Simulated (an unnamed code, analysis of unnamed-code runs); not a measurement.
# V_O (site 2) (0) in a 64-atom cell of Li3VO4 (Pmn2_1)

How does the lattice of Li3VO4 (Pmn2_1) respond to V_O (site 2) at charge 0, and which states lie at the filling edge? The model is a cell of 64 host atoms with 1 O taken out.

Method: plane-wave PAW DFT, r2SCAN; relaxation and single points of a defect supercell, in the unnamed code.

## (1) Set-up

The cell holds 63 atoms: 24 Li, 8 V and 31 O. Cell: a = 9.645 Å, b = 9.645 Å, c = 9.645 Å, α = 98.7°, β = 111.7°, γ = 118.6°. It derives from Li3VO4 (space group Pmn2_1). Nearest the centre at fractional (0.370, 0.555, 0.316): V30 at 1.71 Å, Li10 at 1.96 Å, Li5 at 1.96 Å, Li20 at 1.98 Å, O62 at 2.78 Å, O45 at 2.82 Å, O50 at 2.82 Å, Li17 at 2.96 Å.

The host's dielectric constants go in as inputs: (3.25, 3.13, 3.33) for the electrons alone, (6.65, 6.29, 7.70) with the ions, from a response run on this crystal (DFPT, PBEsol) at that run's own cell.

The cell's shortest repeat is 9.6 Å.

## (2) Geometry, r2SCAN

Random displacements of about 0.08 Å break the site symmetry at the start, so that the relaxation can reach a distorted minimum if there is one. Forces are taken at the zone centre alone.

The input, q0.relax_smeared/input.yaml:

```yaml
crystal:
  lattice:
    - [-6.2844869, 5.41217484, 4.92432157]
    - [6.2844869, -5.41217484, 4.92432157]
    - [6.2844869, 5.41217484, -4.92432157]
  atoms:
    - { symbol: Li, position: [0.33880378, 0.1286478, 0.4576723] }
    - { symbol: Li, position: [0.33880378, 0.6286478, 0.9576723] }
    - { symbol: Li, position: [0.83880378, 0.1286478, 0.9576723] }
    - { symbol: Li, position: [0.83880378, 0.6286478, 0.4576723] }
    - { symbol: Li, position: [0.42097551, 0.38113148, 0.2923277] }
    - { symbol: Li, position: [0.42097551, 0.88113148, 0.7923277] }
    - { symbol: Li, position: [0.92097551, 0.38113148, 0.7923277] }
    - { symbol: Li, position: [0.92097551, 0.88113148, 0.2923277] }
    - { symbol: Li, position: [0.42097551, 0.1286478, 0.03984402] }
    - { symbol: Li, position: [0.42097551, 0.6286478, 0.53984402] }
    - { symbol: Li, position: [0.92097551, 0.1286478, 0.53984402] }
    - { symbol: Li, position: [0.92097551, 0.6286478, 0.03984402] }
    - { symbol: Li, position: [0.33880378, 0.38113148, 0.71015598] }
    - { symbol: Li, position: [0.33880378, 0.88113148, 0.21015598] }
    - { symbol: Li, position: [0.83880378, 0.38113148, 0.21015598] }
    - { symbol: Li, position: [0.83880378, 0.88113148, 0.71015598] }
    - { symbol: Li, position: [0.08879909, 0.25507527, 0.33372382] }
    - { symbol: Li, position: [0.08879909, 0.75507527, 0.83372382] }
    - { symbol: Li, position: [0.58879909, 0.25507527, 0.83372382] }
    - { symbol: Li, position: [0.58879909, 0.75507527, 0.33372382] }
    - { symbol: Li, position: [0.17135144, 0.25507527, 0.91627618] }
    - { symbol: Li, position: [0.17135144, 0.75507527, 0.41627618] }
    - { symbol: Li, position: [0.67135144, 0.25507527, 0.41627618] }
    - { symbol: Li, position: [0.67135144, 0.75507527, 0.91627618] }
    - { symbol: V, position: [0.08542571, 0.00055378, 0.08487193] }
    - { symbol: V, position: [0.08542571, 0.50055378, 0.58487193] }
    - { symbol: V, position: [0.58542571, 0.00055378, 0.58487193] }
    - { symbol: V, position: [0.58542571, 0.50055378, 0.08487193] }
    - { symbol: V, position: [0.16568185, 0.00055378, 0.66512807] }
    - { symbol: V, position: [0.16568185, 0.50055378, 0.16512807] }
    - { symbol: V, position: [0.66568185, 0.00055378, 0.16512807] }
    - { symbol: V, position: [0.66568185, 0.50055378, 0.66512807] }
    - { symbol: O, position: [0.215324, 0.16780963, 0.27225505] }
    - { symbol: O, position: [0.215324, 0.66780963, 0.77225505] }
    - { symbol: O, position: [0.715324, 0.16780963, 0.77225505] }
    - { symbol: O, position: [0.715324, 0.66780963, 0.27225505] }
    - { symbol: O, position: [0.41329256, 0.32699983, 0.08629273] }
    - { symbol: O, position: [0.41329256, 0.82699983, 0.58629273] }
    - { symbol: O, position: [0.91329256, 0.32699983, 0.58629273] }
    - { symbol: O, position: [0.91329256, 0.82699983, 0.08629273] }
    - { symbol: O, position: [0.215324, 0.44306896, 0.54751438] }
    - { symbol: O, position: [0.215324, 0.94306896, 0.04751438] }
    - { symbol: O, position: [0.715324, 0.44306896, 0.04751438] }
    - { symbol: O, position: [0.715324, 0.94306896, 0.54751438] }
    - { symbol: O, position: [0.14555458, 0.44306896, 0.97774495] }
    - { symbol: O, position: [0.14555458, 0.94306896, 0.47774495] }
    - { symbol: O, position: [0.64555458, 0.44306896, 0.47774495] }
    - { symbol: O, position: [0.64555458, 0.94306896, 0.97774495] }
    - { symbol: O, position: [0.14555458, 0.16780963, 0.70248562] }
    - { symbol: O, position: [0.14555458, 0.66780963, 0.20248562] }
    - { symbol: O, position: [0.64555458, 0.16780963, 0.20248562] }
    - { symbol: O, position: [0.64555458, 0.66780963, 0.70248562] }
    - { symbol: O, position: [0.37026709, 0.05461125, 0.81565584] }
    - { symbol: O, position: [0.37026709, 0.55461125, 0.31565584] }
    - { symbol: O, position: [0.87026709, 0.05461125, 0.31565584] }
    - { symbol: O, position: [0.87026709, 0.55461125, 0.81565584] }
    - { symbol: O, position: [0.4889554, 0.05461125, 0.43434416] }
    - { symbol: O, position: [0.4889554, 0.55461125, 0.93434416] }
    - { symbol: O, position: [0.9889554, 0.05461125, 0.93434416] }
    - { symbol: O, position: [0.9889554, 0.55461125, 0.43434416] }
    - { symbol: O, position: [0.4907071, 0.32699983, 0.66370727] }
    - { symbol: O, position: [0.4907071, 0.82699983, 0.16370727] }
    - { symbol: O, position: [0.9907071, 0.32699983, 0.16370727] }
    - { symbol: O, position: [0.9907071, 0.82699983, 0.66370727] }
  supercell: [1, 1, 1]
  defects: [{ vacancy: 53 }]
basis:
  ecutwfc: 500
  xc_grid: 2
hamiltonian:
  xc: r2scan
kpoints:
  mp_grid: { grid: [1, 1, 1] }
scf:
  occupations: { method: fermi_dirac, width: 0.01 }
  max_iter: 80
output:
  forces: true
  charged_corrections: { epsilon: [3.25, 3.13, 3.33], static_epsilon: [6.65, 6.29, 7.7] }
relax:
  f_tol: 0.01
  max_steps: 80
  random_displacement: { amplitude: 0.08, seed: 8 }
checkpoint:
  write: "../q0.relax_smeared.run"
  compress: false
  write_wavefunctions: true
  write_every: 100000
```

Command:

```bash
> dft run input.yaml --threads 4 --pin off --max-ram 7536MiB --backend cpu --events-out ev --progress --plain --runs-dir out
```

Numbers of over 12 decimals in the logs are rounded to 6 here.

Log:

```text
[... repeated set-up lines and file paths are left out, and long positions are rounded to six places ...]
Engine: dft, x86_64-unknown-linux-gnu
Pseudopotentials: kind: paw
Pseudopotential: Li, paw, valence charge 3, recommended cutoff 500 eV (meta_gga), Li.paw
Pseudopotential: V, paw, valence charge 13, recommended cutoff 500 eV (meta_gga), V.paw
Pseudopotential: O, paw, valence charge 6, recommended cutoff 500 eV (meta_gga), O.paw
Functional definition: r2SCAN
  parameter k0 = 0.174
  parameter k1 = 0.065
  parameter a1 = 4.9479
  exchange = r2scan_x(k0 = k0, k1 = k1, a1 = a1)
  correlation = r2scan_c
Crystal: 63 atoms, lattice volume = 669.959 Å³
Basis set: ecut = 500 eV, 16981 PW (Γ), exchange–correlation on 144×144×144 points (8 copies of the dense FFT grid, shifted against one another)
Bands: 244, of which v1, the nominal top of the filled ones, is band 181 counted from 1 (180 counted from 0)
Symmetry: 1 space group operations
k-points: 1
Non-local potential: Li, projectors of the file, l = 0: 3, l = 1: 2, l = 2: 1
Non-local potential: V, projectors of the file, l = 0: 3, l = 1: 2, l = 2: 3, l = 3: 1
Non-local potential: O, projectors of the file, l = 0: 2, l = 1: 2, l = 2: 1
PAW form: soft (Blöchl's): semilocal exchange-correlation on the pseudo side does not see the compensation charge
PAW frozen core: V, regenerated for the run's functional (the file was generated under x = pbe(κ = 0.804, μ = 0.219515), c = pbe(β = 0.066725))
PAW frozen core: O, regenerated for the run's functional (the file was generated under x = pbe(κ = 0.804, μ = 0.219515), c = pbe(β = 0.066725))
PAW one-centre angular grid: Li, 302 points (default); XC on 327 of its mesh's 2665 points in the sphere
PAW one-centre angular grid: V, 590 points (default); XC on 160 Gauss nodes
PAW one-centre angular grid: O, 302 points (default); XC on 160 Gauss nodes
Initial density: superposition of atomic densities (neutral atoms: chi_scale 0, normalization atom), corrected by the library's trained network
Initial wavefunctions: pseudopotential atomic-orbital guess
Functional: x = r2scan, c = r2scan; τ floored in thin density (d = 2e-4 eV/Å³)
SCF iter   1: F=—  HF=-45959.224343 eV  |F-HF|=—  |Δ(HF+E_count)|=         —  Δρ=2.51e-2  dr2=6.05e0  dr2_τ=2.91e0  ethr=1.77e-3  ⟨swp⟩=5.0  Hψ=802  notcnv=0  defer=36
preconditioner: auto → Resta (q_TF=auto, 2.462 Å⁻¹)  ε∞=4.2  [insulator: Δε(μ)=1.699 eV  Ē_g=12.769 eV  σ=0.010 eV  W_gap=1.00  n_scr=170 (ndim 8)  ℏωp=22.7 eV  f_vac=0.041  D(μ)=0.00/eV (n_scr^D=0)  ε∞_Penn≈4.2]
SCF iter   2: F=—  HF=-45960.317033 eV  |F-HF|=—  |Δ(HF+E_count)|=    1.09e0  Δρ=2.75e-2  dr2=5.47e0  dr2_τ=4.76e-1  ethr=1.67e-3  ⟨swp⟩=2.0  Hψ=434  notcnv=0  defer=59
SCF iter   3: F=—  HF=-45959.667706 eV  |F-HF|=—  |Δ(HF+E_count)|=   6.49e-1  Δρ=4.64e-3  dr2=2.73e-1  dr2_τ=8.35e-3  ethr=1.51e-3  ⟨swp⟩=2.0  Hψ=283  notcnv=0  defer=59
SCF iter   4: F=—  HF=-45959.636235 eV  |F-HF|=—  |Δ(HF+E_count)|=   3.15e-2  Δρ=4.99e-3  dr2=2.13e-1  dr2_τ=1.32e-2  ethr=7.55e-5  ⟨swp⟩=3.0  Hψ=305  notcnv=0  defer=59
SCF iter   5: F=—  HF=-45959.610316 eV  |F-HF|=—  |Δ(HF+E_count)|=   2.59e-2  Δρ=2.07e-3  dr2=3.96e-2  dr2_τ=2.07e-3  ethr=5.87e-5  ⟨swp⟩=2.0  Hψ=286  notcnv=0  defer=59
SCF iter   6: F=—  HF=-45959.605505 eV  |F-HF|=—  |Δ(HF+E_count)|=   4.81e-3  Δρ=8.00e-4  dr2=4.96e-3  dr2_τ=4.01e-4  ethr=1.09e-5  ⟨swp⟩=2.0  Hψ=283  notcnv=0  defer=59
SCF iter   7: F=—  HF=-45959.605358 eV  |F-HF|=—  |Δ(HF+E_count)|=   1.47e-4  Δρ=5.79e-4  dr2=2.44e-3  dr2_τ=1.99e-4  ethr=1.37e-6  ⟨swp⟩=2.0  Hψ=288  notcnv=0  defer=59
SCF iter   8: F=—  HF=-45959.605100 eV  |F-HF|=—  |Δ(HF+E_count)|=   2.58e-4  Δρ=2.29e-4  dr2=3.88e-4  dr2_τ=4.08e-5  ethr=6.73e-7  ⟨swp⟩=2.0  Hψ=281  notcnv=0  defer=59
SCF iter   9: F=—  HF=-45959.605132 eV  |F-HF|=—  |Δ(HF+E_count)|=   3.14e-5  Δρ=9.95e-5  dr2=6.98e-5  dr2_τ=5.83e-6  ethr=1.07e-7  ⟨swp⟩=2.0  Hψ=335  notcnv=0  defer=59
SCF iter  10: F=—  HF=-45959.605142 eV  |F-HF|=—  |Δ(HF+E_count)|=   1.05e-5  Δρ=6.31e-5  dr2=3.04e-5  dr2_τ=2.61e-6  ethr=1.93e-8  ⟨swp⟩=2.0  Hψ=331  notcnv=0  defer=59
SCF iter  11: F=—  HF=-45959.605142 eV  |F-HF|=—  |Δ(HF+E_count)|=   4.80e-7  Δρ=3.22e-5  dr2=7.53e-6  dr2_τ=7.45e-7  ethr=8.40e-9  ⟨swp⟩=2.0  Hψ=279  notcnv=0  defer=59
SCF iter  12: F=-45959.605142 eV  HF=-45959.605143 eV  |F-HF|=2.48e-7  |Δ(HF+E_count)|=   7.53e-7  Δρ=1.63e-5  dr2=1.62e-6  dr2_τ=1.60e-7  ethr=6.91e-10  ⟨swp⟩=3.0  Hψ=608  notcnv=0
SCF 1 converged in 12 iterations: F = -45959.605142 eV  dr2 = 1.62e-6
  greatest PAW one-centre occupation: 1.000 electrons in one spin orbital (limit 2), on the V atom at site 28 (counted from 0), in its partial waves of l = 0
relax step   1: F+E_penalty+E_count = -45959.60514241 eV  Δ(F+E_penalty+E_count) = +0.000e0 eV  max|allowed force component| = 4.899e0 eV/Å  Δτ_max = 0.0000 Å  (12 SCF iters, dr2 threshold 2.50e-6 eV, accepted)
[... the SCF cycles and remarks between the steps are left out from here to the last step ...]
relax step   2: F+E_penalty+E_count = -45962.12099674 eV  Δ(F+E_penalty+E_count) = -2.516e0 eV  max|allowed force component| = 1.996e0 eV/Å  Δτ_max = 0.1402 Å  (8 SCF iters, dr2 threshold 1.00e-4 eV, accepted)
relax step   3: F+E_penalty+E_count = -45962.81547166 eV  Δ(F+E_penalty+E_count) = -6.945e-1 eV  max|allowed force component| = 3.997e-1 eV/Å  Δτ_max = 0.2000 Å  (8 SCF iters, dr2 threshold 1.00e-4 eV, accepted)
relax step   4: F+E_penalty+E_count = -45962.87225124 eV  Δ(F+E_penalty+E_count) = -5.678e-2 eV  max|allowed force component| = 7.865e-2 eV/Å  Δτ_max = 0.0667 Å  (8 SCF iters, dr2 threshold 9.98e-6 eV, accepted)
relax step   5: F+E_penalty+E_count = -45962.87602903 eV  Δ(F+E_penalty+E_count) = -3.778e-3 eV  max|allowed force component| = 4.551e-2 eV/Å  Δτ_max = 0.0595 Å  (9 SCF iters, dr2 threshold 3.87e-7 eV, accepted)
relax step   6: F+E_penalty+E_count = -45962.87704217 eV  Δ(F+E_penalty+E_count) = -1.013e-3 eV  max|allowed force component| = 4.103e-3 eV/Å  Δτ_max = 0.0220 Å  (9 SCF iters, dr2 threshold 1.29e-7 eV, accepted)
iter 1 solved again at ethr=1.37e-11 eV; its pass at ethr=3.10e-3 eV (dr2=4.97e-8 eV) is discarded
SCF iter   1: F=—  HF=-45962.877042 eV  |F-HF|=—  |Δ(HF+E_count)|=         —  Δρ=2.56e-6  dr2=4.97e-8  dr2_τ=3.76e-9  ethr=1.37e-11  ⟨swp⟩=1.0  Hψ=673  notcnv=0  defer=47
SCF iter   2: F=-45962.877042 eV  HF=-45962.877042 eV  |F-HF|=2.76e-8  |Δ(HF+E_count)|=   1.85e-9  Δρ=2.15e-6  dr2=3.65e-8  dr2_τ=3.26e-9  ethr=1.37e-11  ⟨swp⟩=3.0  Hψ=578  notcnv=0
SCF 7 converged in 2 iterations: F = -45962.877042 eV  dr2 = 3.65e-8
relax step   7: F+E_penalty+E_count = -45962.87704218 eV  Δ(F+E_penalty+E_count) = -6.105e-9 eV  max|allowed force component| = 4.091e-3 eV/Å  Δτ_max = 0.0000 Å  (2 SCF iters, accepted)
NSCF: frozen V_eff on 1 k-points
the band table was solved once a step of the walk had ended and its energy, with any forces and stress, was formed, with the checks that follow a solve (917 applications of the Hamiltonian). They found nothing against the state; [...]
iter 1 solved again at ethr=1.01e-11 eV; its pass at ethr=3.10e-3 eV (dr2=3.65e-8 eV) is discarded
SCF iter   1: F=—  HF=-45962.877042 eV  |F-HF|=—  |Δ(HF+E_count)|=         —  Δρ=2.15e-6  dr2=3.65e-8  dr2_τ=3.26e-9  ethr=1.01e-11  ⟨swp⟩=1.0  Hψ=673  notcnv=0
SCF iter   2: F=-45962.877042 eV  HF=-45962.877042 eV  |F-HF|=3.09e-8  |Δ(HF+E_count)|=   1.73e-9  Δρ=2.13e-6  dr2=3.67e-8  dr2_τ=2.88e-9  ethr=1.01e-11  ⟨swp⟩=3.0  Hψ=578  notcnv=0
SCF 8 converged in 2 iterations: F = -45962.877042 eV  dr2 = 3.67e-8
NSCF: frozen V_eff on 1 k-points
the band table was solved once a step of the walk had ended and its energy, with any forces and stress, was formed, with the checks that follow a solve (735 applications of the Hamiltonian). They found nothing against the state; [...]
SCF converged after 2 iterations
Free energy (F): -45962.877042 eV
Harris-Foulkes:  -45962.877042 eV  (|F-HF|=3.09e-8)
Internal energy: -45962.877042 eV  (E = F + TS)
E sigma→0 (E₀):  -45962.877042 eV
Fermi energy:    6.418461 eV
--- Per-component energies (eV) ---
  E_band       = -5319.515947
  E_kinetic    = 8715.498830
  E_local      = -29178.933698  (includes V_loc(G=0)·N_el)
  E_nonlocal   = 265.363253
  E_hartree    = 11405.723403
  E_xc         = -3559.797602
  E_vxc        = -5152.204382  (∫ρ·V_xc dr)
  E_paw        = -14430.059501  (= ΣΔE_a)
  E_vpaw       = -3124.822707  (= ΣTr[D̂ρ^β])
  E_aug_tail   = 0.031816  (compensation charges beyond the density's cutoff)
  E_vtau       = 344.104880  (kinetic-family band-sum trace: ∫τ·v_τ [+ j·A + Jᵃ·Aᵃ] dr)
  E_ewald      = -19177.587128
  E_core_change = -3.116416  (= ΣΔE_core)
  E_smearing   = -0.000000  (= −TS)
  E_closure    = -0.000000  (closes the sum)
  Σ components = -45962.877042   (vs F -45962.877042, Δ=0.00e0)
--- Forces (eV/Å), atoms counted from 1 ---
  atom   1  Li     0.00087918     0.00025637    -0.00135646
  atom   2  Li    -0.00011339    -0.00039057    -0.00151481
  [... 2 atoms left out ...]
  atom   5  Li     0.00186676     0.00114952     0.00022240
  [... 4 atoms left out ...]
  atom  10  Li    -0.00119865     0.00143909     0.00052438
  [... 6 atoms left out ...]
  atom  17  Li     0.00031360    -0.00088946    -0.00355271
  [... 2 atoms left out ...]
  atom  20  Li    -0.00105896    -0.00198105     0.00063520
  [... 9 atoms left out ...]
  atom  30  V      0.00054918    -0.00332233     0.00092688
  [... 7 atoms left out ...]
  atom  38  O     -0.00190897     0.00040472    -0.00016291
  [... 6 atoms left out ...]
  atom  45  O     -0.00080067     0.00231078     0.00133820
  [... 4 atoms left out ...]
  atom  50  O      0.00113102     0.00204566     0.00185614
  [... 10 atoms left out ...]
  atom  61  O      0.00053331     0.00020683     0.00153689
  atom  62  O     -0.00021082     0.00410111    -0.00259038
  [... 1 atom left out ...]
  max |Σ_I F_I| component: 3.81e-4 eV/Å
--- Band table (eV) ---
  k-point 0: bands = ["-62.9940", "-62.9840", "-62.9836", "-62.9674", [... 236 left out ...] "13.8372", "14.1171", "14.2204", "14.2868"]
--- Relaxed structure (7 steps of the walk, 7 accepted, 0 SCFs on fresh bases) ---
  F+E_penalty+E_count = -45962.87704218 eV   max|allowed force component| = 4.091e-3 eV/Å
  atoms:
    - { symbol: Li, position: [0.338170, 0.125965, 0.458097] }
    - { symbol: Li, position: [0.339822, 0.627027, 0.957689] }
    [... 2 atoms left out ...]
    - { symbol: Li, position: [0.417030, 0.366017, 0.285697] }
    [... 4 atoms left out ...]
    - { symbol: Li, position: [0.417014, 0.629949, 0.549638] }
    [... 6 atoms left out ...]
    - { symbol: Li, position: [0.088904, 0.253249, 0.334286] }
    [... 2 atoms left out ...]
    - { symbol: Li, position: [0.606093, 0.773641, 0.331117] }
    [... 9 atoms left out ...]
    - { symbol: V, position: [0.141460, 0.493246, 0.146822] }
    [... 7 atoms left out ...]
    - { symbol: O, position: [0.414117, 0.827177, 0.588362] }
    [... 6 atoms left out ...]
    - { symbol: O, position: [0.151928, 0.441505, 0.974361] }
    [... 4 atoms left out ...]
    - { symbol: O, position: [0.151966, 0.676189, 0.209087] }
    [... 10 atoms left out ...]
    - { symbol: O, position: [0.490700, 0.828311, 0.161020] }
    - { symbol: O, position: [0.990173, 0.321290, 0.167516] }
    [... 1 atom left out ...]
```

It took 42 s on 4 threads of Intel Xeon Platinum 8488C (Sapphire Rapids), shared host; peak memory 1.2 GiB.

The steps of the relaxation:

```
step  energy less that of the first step (eV)  largest force component (eV/Å)
   1                                   0.0000                          4.8993
   2                                  -2.5159                          1.9964
   3                                  -3.2103                          0.3997
   4                                  -3.2671                          0.0787
   5                                  -3.2709                          0.0455
   6                                  -3.2719                          0.0041
   7                                  -3.2719                          0.0041
```

The atoms that moved most (Å, from the sites as typed, ahead of the random displacement, the mean shift of all atoms taken out):

```
atom      dx      dy      dz  length
 V30   0.000  -0.196  -0.060   0.205
Li20   0.000  -0.027   0.194   0.196
Li10   0.103   0.019  -0.056   0.119
 Li5  -0.103   0.019  -0.056   0.119
 O50   0.062   0.019   0.045   0.079
 O45  -0.063   0.019   0.045   0.079
 O62   0.000   0.043  -0.045   0.062
 O61   0.000  -0.027   0.025   0.037
```

The largest force component ends at 0.0041 eV/Å, within the tolerance of 0.01 eV/Å. The energy fell by 3.27 eV, counted from the randomly displaced start.

Neighbours of the ideal centre at the end:

```
atom  distance (Å)
 V30         1.916
Li10         2.065
 Li5         2.078
Li20         2.171
 O62         2.792
 O50         2.827
 O45         2.836
Li17         2.969
```

[end of part 1 of 2]

[Logs are printed without paths, hosts, clocks, repeated set-up lines and the standing remarks that a program may print on its own settings, such as how far it seeks lower states.]

[Hosts, paths, dates, database ids (printed as entryN), source tags and the programs' standing remarks are cut or masked in the printed files.]

[A defect's name tells the site on which it was built; relaxed atoms can leave that site.]

[For some hosts the program warned that the k-mesh of the response run may be too coarse for force constants and the static dielectric constant; such warnings are not shown here.]
